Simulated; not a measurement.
# H_O (0) in a 72-atom cell of ZnO (P6_3mc), part 2 of 2

Aim: the structure, spin and electronic states of H_O in ZnO (P6_3mc) with charge 0. The model is a cell of 72 host atoms with 1 O taken out and 1 H put in.

Plane-wave PAW DFT, r2SCAN; relaxation and single points of a defect supercell.

So far: Set-up; Relaxation, r2SCAN.

## 3. Single point

Level of this step: plane-wave PAW DFT, r2SCAN; single point of a neutral defect supercell on the structure relaxed with r2SCAN; PAW set soft_1.

The relaxed structure is kept and the sampling changed to a 2×2×2 shifted mesh. This run also reports how far each state near the gap is spread, and the spin density at the nuclei.

The sampling is now a 2×2×2 shifted mesh.

q0_M1.point/input.yaml

```yaml
crystal:
  checkpoint: "../q0_M1.relax.run"
  host: checkpoint
basis:
  ecutwfc: 500
  xc_grid: 2
hamiltonian:
  xc: r2scan
  pseudopotentials: { kind: paw, paw: { folder: soft_1 } }
kpoints:
  mp_grid: { grid: [2, 2, 2], shift: [0.5, 0.5, 0.5] }
magnetization:
  spin_polarized: true
  initial_magnetization: 1
  spin_locking: { lock_magnetization: hard }
scf:
  occupations: { method: fermi_dirac, width: 0.01 }
  max_iter: 60
output:
  forces: true
  eigenvalues: true
  charged_corrections:
    epsilon: [5.3, 5.3, 5.34]
    static_epsilon: [10.07, 10.07, 10.93]
    defect_position: [0.555556, 0.444444, 0.439946]
  eigenstates: { localisation: true }
  populations: true
  efg: {}
checkpoint:
  read: "../q0_M1.relax.run"
  write: "../q0_M1.point.run"
  compress: false
  write_wavefunctions: false
  write_every: 100000
```

The run is started by

```
> dft run input.yaml --threads 4 --pin off --max-ram 15073MiB --backend cpu --events-out ev --progress --plain --runs-dir out
```

Numbers of over 12 decimals in the logs are rounded to 6 here.

What it wrote:

```text
[...]
crystal.checkpoint: the structure is that of <dir>, a `relax` run, at its step 4: its result, under r2scan at a charge of 0 e; 72 atoms read, 0 with a starting moment; crystal.structure_sha256 for this input is
[...]
Crystal: 72 atoms, lattice volume = 850.248 Å³
Basis set: ecut = 500 eV, 21561 PW (Γ), exchange–correlation on 144×144×160 points (8 copies of the dense FFT grid, shifted against one another)
Bands: 394, of which v1, the nominal top of the filled ones, is band 322 counted from 1 (321 counted from 0)
Symmetry: 1 space group operations
[...]
k-points: 4 of 8 (time reversal used)
[...]
Stability of the state it starts from, as read at its close in the collinear treatment: not read, because the mixer in use, unlike msr1, does not test its closes by its own steps (another_mixer); its run was given moments
Starting moments: Σ|m| = 1 μB on 72 of 72 sites; this step starts from the density that it was given
[...]
SCF iter  12: F=-139662.824481 eV  HF=-139662.824481 eV  |F-HF|=6.11e-9  |Δ(HF+E_count)|=   9.90e-9  Δρ=7.32e-7 (↑7.32e-7 ↓7.22e-7)  dr2=1.25e-8  dr2_τ=5.89e-11  dr2_m=8.96e-11  M=1.000 μB ∫|m|=1.030 μB  ethr=4.98e-12  ⟨swp⟩=3.0  Hψ=7344  notcnv=0
SCF 1 converged in 12 iterations: F = -139662.824481 eV  dr2 = 1.25e-8
[...]
this state was not tested for a lower state beside it, because the mixer in use, unlike msr1, does not test its closes by its own steps (another_mixer; see scf.mixing.algorithm and scf.lower_state_search)
SCF converged after 12 iterations
Magnetization: 1.0000 μB (322.0000 up, 321.0000 down)
Absolute magnetization: 1.0440 μB (∫|ρ↑−ρ↓|, with the PAW one-centre terms)
[...]
Per-site moments (μB) at R_I (Å): [(0.00206117, 0.809468), (0.00198048, 0.811815), (0.00898785, 0.797190), [... 69 left out ...]
Free energy (F): -139662.824481 eV
[...]
Internal energy: -139662.824481 eV  (E = F + TS)
E sigma→0 (E₀):  -139662.824481 eV
Fermi energy:    9.159719 (↑ 9.697262, ↓ 7.863110) eV
[...]
--- Forces (eV/Å), atoms counted from 1 ---
  atom   1  Zn    -0.02447428    -0.00471563    -0.05167537
  atom   2  Zn    -0.00255496     0.00391627    -0.02461249
  [... 25 atoms left out ...]
  atom  28  O     -0.01946846     0.00536392     0.04270581
  [... 1 atom left out ...]
  atom  30  Zn     0.03050257     0.00600458     0.06299842
  [... 1 atom left out ...]
  atom  32  O     -0.00613927    -0.00127046    -0.01638495
  atom  33  Zn     0.02244226     0.04753278    -0.05292440
  [... 1 atom left out ...]
  atom  35  H      0.01314953    -0.00909725     0.01429638
  atom  36  O      0.00426695    -0.02848282     0.02686628
  [... 1 atom left out ...]
  atom  38  Zn    -0.04536310    -0.00500468     0.01647667
  [... 1 atom left out ...]
  atom  40  O      0.03697706     0.00405429    -0.02929601
  [... 19 atoms left out ...]
  atom  60  O      0.01701865     0.01085249     0.02300480
  [... 1 atom left out ...]
  atom  62  Zn     0.05599766    -0.03490929    -0.00107916
  [... 10 atoms left out ...]
  max |Σ_I F_I| component: 2.50e-2 eV/Å
--- PAW observables at the nuclei: V_zz in 10²¹ V/m², potentials from the cell's mean, atoms counted from 1 ---
  [... 54 lines on atoms farther from the defect left out ...]
  atom  28  O  V_zz =    +1.496847   η = 0.2463   by run symmetry: allowed
            electrostatic potential = -623.745602 V   contact ρ = 2155.663190 e/Å³   contact ρ_s (e/Å³): all electrons +0.407679, valence +0.403175
  [... 2 lines on atoms farther from the defect left out ...]
  atom  30  Zn V_zz =   +10.261794   η = 0.0721   by run symmetry: allowed
[...]
atom  32  O  V_zz =    +1.235005   η = 0.3517   by run symmetry: allowed
[...]
atom  33  Zn V_zz =   +10.518275   η = 0.0234   by run symmetry: allowed
[...]
atom  35  H  V_zz =    -0.030680   η = 0.9647   by run symmetry: allowed
[...]
atom  36  O  V_zz =    +1.462301   η = 0.1622   by run symmetry: allowed
[...]
atom  38  Zn V_zz =    +9.735476   η = 0.0488   by run symmetry: allowed
[...]
atom  40  O  V_zz =    +1.298372   η = 0.4117   by run symmetry: allowed
[...]
atom  60  O  V_zz =    +1.492731   η = 0.2404   by run symmetry: allowed
[...]
atom  62  Zn V_zz =   +10.099213   η = 0.0549   by run symmetry: allowed
[...]
--- Band table (eV; the first three rows and the last of 8) ---
[...]
[... further k-points left out ...]
--- Löwdin populations: 72 sites ---
  site symbol       q [e]    m [muB]
     0     Zn     10.5355     0.0195
     1     Zn     10.5323     0.0155
  [... 25 atoms left out ...]
    27      O      7.3164     0.0096
  [... 1 atom left out ...]
    29     Zn     10.5717     0.0231
  [... 1 atom left out ...]
    31      O      7.3156     0.0105
    32     Zn     10.5590     0.0105
  [... 1 atom left out ...]
    34      H      1.6010     0.0125
    35      O      7.3174     0.0096
  [... 1 atom left out ...]
    37     Zn     10.5597     0.0106
  [... 1 atom left out ...]
    39      O      7.3154     0.0098
  [... 19 atoms left out ...]
    59      O      7.3171     0.0097
  [... 1 atom left out ...]
    61     Zn     10.5723     0.0234
  [... 10 atoms left out ...]
  spilling = 0.009242 (of n_electrons = 643.000000)
```

Wall time 7.7 min (4 threads of Arm Neoverse V2, shared host); peak memory 8.2 GiB; 29 min of CPU time.

Under r2SCAN at a 2×2×2 shifted mesh the largest force component on this structure is 0.07 eV/Å.

From eigenstates.tsv, first k-point; energies on the run's zero. The participation number counts the atoms that a state is spread over, of 72; bands count from 0.

```
spin  band  energy (eV)  occupation  participation  largest share on  share
down   315        6.367        1.00           47.7               O72   0.05
down   316        6.426        1.00           52.8               O47   0.04
down   317        6.444        1.00           49.8               O44   0.03
down   318        6.460        1.00           49.7               O31   0.05
down   319        6.577        1.00           54.6               O55   0.03
down   320        6.665        1.00           50.6               O23   0.04
down   321        9.419        0.00           67.3              Zn62   0.03
down   322       10.115        0.00           50.3              Zn38   0.05
down   323       10.154        0.00           48.7               H35   0.05
down   324       10.709        0.00           60.6               H35   0.03
down   325       10.817        0.00           33.1               H35   0.09
  up   316        6.409        1.00           52.7               O47   0.04
  up   317        6.428        1.00           49.5               O44   0.03
  up   318        6.442        1.00           49.7               O31   0.05
  up   319        6.560        1.00           54.7               O55   0.03
  up   320        6.648        1.00           50.6               O23   0.04
  up   321        9.373        1.00           66.9              Zn62   0.03
  up   322       10.077        0.00           51.1              Zn38   0.05
  up   323       10.113        0.00           49.5               H35   0.05
  up   324       10.669        0.00           60.8              Zn69   0.03
  up   325       10.773        0.00           32.7               H35   0.09
  up   326       11.024        0.00           47.8              Zn38   0.06
```

Valence electrons by atom (Löwdin), nearest atoms first, with the excess over far atoms of the same element, which can also hold differences between inequivalent host sites (the log counts sites from 0):

```
atom  distance from the centre (Å)  electrons  excess
 H35                          0.02      1.601       -
Zn33                          2.01     10.559   0.025
Zn38                          2.01     10.560   0.025
Zn62                          2.03     10.572   0.038
Zn30                          2.03     10.572   0.037
 O60                          3.16      7.317  -0.001
 O36                          3.17      7.317   0.000
 O32                          3.17      7.316  -0.002
```

The atoms' spheres hold 0.41 of the 1 μB, none over 0.02 μB.

Contact couplings A = (2/3) μ0 ge μB gN μN ρs / (2S h), for each element's most abundant magnetic isotope:

```
atom  isotope  distance from the centre (Å)  contact spin density (e/Å³)  A (MHz)
  O3      17O                          3.22                        0.610    -54.8
 O67      17O                          3.22                        0.609    -54.7
Zn62     67Zn                          2.03                         1.15     47.7
Zn22     67Zn                          4.98                         1.14     47.2
Zn30     67Zn                          2.03                         1.13     46.8
 O24      17O                          5.58                        0.514    -46.2
 O20      17O                          5.59                        0.514    -46.2
 O19      17O                          5.60                        0.506    -45.5
 O51      17O                          5.60                        0.497    -44.7
  O7      17O                          6.12                        0.454    -40.8
```

From the caveats of place-levels on the r2SCAN run of this state at a 2×2×2 shifted mesh, each cut to its opening words:

- charge 0 (1 μB): a band-filling correction moves a carrier to the host's band edge, which changes its energy by -0.853 eV
- charge 0 (1 μB): its alignment with the host at atomic sites is doubtful: the mean over the far sites moves by -0.0668 eV from their farther parts to their nearer, more than [...]
- charge 0 (1 μB): its moments are held at its close (magnetization.spin_locking), by a field of 0.219 eV a Bohr magneton, and its energy and levels are of the state that this [...]
- charge 0 (1 μB): flagged: stability check not made

## 4. Outcome

```
charge                                                                 : 0
total moment                                                           : 1.00 μB, locked in the input
energy gained in the first finished relaxation of this state as set up : 1.11 eV, from the randomly displaced start
largest displacement from the ideal sites                              : 0.06 Å
neighbours of H35                                                      : Zn 2.00, Zn 2.01, Zn 2.03, Zn 2.04, O 3.16, O 3.16, O 3.17, O 3.17, O 3.18, O 3.19, O 3.20, O 3.20, O 3.22, O 3.22 Å
move of H35 off its site                                               : 0.02 Å
states at the filling edge                                             : highest filled above lowest empty
```

What this shows: At charge 0 the cell relaxes by 1.11 eV from its start (a figure that depends in part on that start) in its first finished relaxation; after the last one (r2SCAN) atoms stand up to 0.06 Å from the ideal sites. place-levels (r2SCAN) holds charge 0 at 1 μB, and puts (+1/0) at 1.26 eV (with band filling) and (0/−1) at 1.27 eV (with band filling) above the valence top, with a gap of 1.23 eV. The energy fell by 1.111 eV from the randomly displaced start; against the sites as typed, Zn30 ends farthest off, by 0.06 Å. Under r2SCAN at a 2×2×2 shifted mesh, the highest filled level lies above the lowest empty one, over k-points or spin channels, under a smearing of 0.01 eV. Under r2SCAN at a 2×2×2 shifted mesh, the place-levels run that reads this state adds a band-filling term of -0.85 eV, which it does where it finds carriers beyond a band edge of the host. Under r2SCAN the spin or a carrier reads as spread out; as far as it is, those hyperfine couplings shrink as the cell grows and aren't those of a centre alone. What this leaves open: r2SCAN makes the gap too small and tends to spread out bound carriers.

[Logs are printed without paths, hosts, clocks, repeated set-up lines and the standing remarks that a program may print on its own settings, such as how far it seeks lower states.]

[Hosts, paths, dates, database ids (printed as entryN), source tags and the programs' standing remarks are cut or masked in the printed files.]

[A defect's name tells the site on which it was built; relaxed atoms can leave that site.]

[For some hosts the program warned that the k-mesh of the response run may be too coarse for force constants and the static dielectric constant; such warnings are not shown here.]
